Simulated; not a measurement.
Consider BN, space group R3m.

It takes space group R3m (No. 160, trigonal). Conventional cell: a = 2.489 Å, b = 2.489 Å, c = 9.672 Å, α = 90.00°, β = 90.00°, γ = 120.00°. Nearest to B lie 3 N at 1.44 Å. N has 3 B at 1.44 Å nearest. Farther neighbours and most contacts between anions are not listed.

```yaml
crystal:
  lattice:
    - [1.24439, 0.71845, 3.22413]
    - [-1.24439, 0.71845, 3.22413]
    - [0.00000, -1.43690, 3.22413]
  atoms:
    - { symbol: B, position: [0.00026, 0.00026, 0.00026] }
    - { symbol: N, position: [0.66731, 0.66731, 0.66731] }
```

Computed with an electronic-structure code: DFT LDA, scalar-relativistic, plane waves, norm-conserving pseudopotentials. Settings: cutoff 1142.88 eV, 12×12×12 k-mesh, Gaussian occupations, smearing width 0.01 eV, band mesh 18×18×18, PAW set nc. Semilocal functionals usually give gaps that are too small, and light masses that are too light along with them.

Give the electronic bands at this level of theory.

The 8 valence electrons fill 4 bands exactly, which allows a gap. The path shows an indirect gap of 3.98 eV (valence top between Γ and S0, conduction bottom at F). The least direct gap is 4.64 eV.

Electronic bands along the path, in eV, zero at the Fermi level of the run; v1 is the highest filled band, c1 the lowest empty one:

| point | v2 | v1 | c1 | c2 |
| --- | --- | --- | --- | --- |
| Γ | -3.30 | -3.30 | 3.17 | 9.79 |
| halfway | -3.32 | -3.32 | 5.74 | 9.74 |
| T | -3.33 | -3.33 | 8.37 | 9.69 |
| halfway | -6.72 | -5.57 | 6.65 | 10.16 |
| H2 | -8.85 | -2.55 | 2.77 | 10.29 |
| jump to H0 | -8.85 | -2.55 | 2.77 | 10.29 |
| halfway | -7.87 | -2.14 | 3.05 | 9.70 |
| L | -6.14 | -2.57 | 3.25 | 8.19 |
| halfway | -4.94 | -4.79 | 5.20 | 7.75 |
| Γ | -3.30 | -3.30 | 3.17 | 9.79 |
| halfway | -6.12 | -4.00 | 5.89 | 6.35 |
| S0 | -9.03 | -2.19 | 2.52 | 10.25 |
| jump to S2 | -9.03 | -2.19 | 2.52 | 10.25 |
| halfway | -7.35 | -2.98 | 2.22 | 9.64 |
| F | -6.22 | -3.32 | 2.03 | 8.09 |
| halfway | -5.26 | -4.99 | 5.64 | 7.74 |
| Γ | -3.30 | -3.30 | 3.17 | 9.79 |

The electronic bands as a text plot (rows in eV, shown from -9.1 to 6.3 only; labels by their first letter):

```
    6.0 |                                   ++
    5.4 |           +            +++                       ++
    4.7 |  +         ++         +   +      +  +           +  +
    4.1 | +                          +    +                   +
    3.5 |+             +    ++++      ++++     +         +     ++
    2.8 |               ++++                    +++     +
    2.2 |                                          +++++
    1.5 |
    0.9 |
    0.2 |
   -0.4 |
   -1.0 |
   -1.7 |                **                     **
   -2.3 |               *  ****                *  **
   -3.0 |                      *              *     **
   -3.6 |********      *        *    *****            ***     ***
   -4.3 |        *               ** **    * **           *   **
   -4.9 |         *  **            *      **              ***
   -5.5 |         ***           *** *                     ****
   -6.2 |           *        ***            **        ****
   -6.8 |          *                                 *
   -7.5 |            **     *                 *
   -8.1 |              *   *                   *   **
   -8.8 |               ***                     ***
         Γ    T        H|H    L        Γ         S|S   F        Γ
```

Wall times in the study that this comes from, which may hold more runs than are used here (LDA, BN, 2 atoms, cutoff 1142.9 eV), all on 4 threads of AMD EPYC (Zen 3), shared host:

| run | k-mesh | dense mesh | runs | wall time |
| --- | --- | --- | --- | --- |
| SCF | 9×9×9 | – | 1 | 2.5 s |
| cell relaxation | 12×12×12 | – | 2 | 19 to 31 s each |
| SCF, dense-mesh levels and bands, from a saved state | 12×12×12 | 18×18×18 | 1 | 17 s |
| SCF and states at listed k-points, from a saved state | 12×12×12 | – | 3 | 5.8 to 8.2 s each |
| DFPT phonons and electron-phonon coupling | 10×10×10 | – | 1 | 3.2 min |
| DFPT phonons and dynamical quadrupoles | 12×12×12 | – | 1 | 30 min |
| DFPT phonons and dynamical quadrupoles | 8×8×8 | – | 1 | 7.3 min |

Each time is that of one step. Some steps read the files of earlier runs, which need not all be listed here.

[Launcher and loader lines and one remark on files are left out of these logs.]

[Logs are printed without paths, hosts, clocks, repeated set-up lines and the standing remarks that a program may print on its own settings, such as how far it seeks lower states.]

[Hosts, paths, dates, database ids (printed as entryN), source tags and the programs' standing remarks are cut or masked in the printed files.]
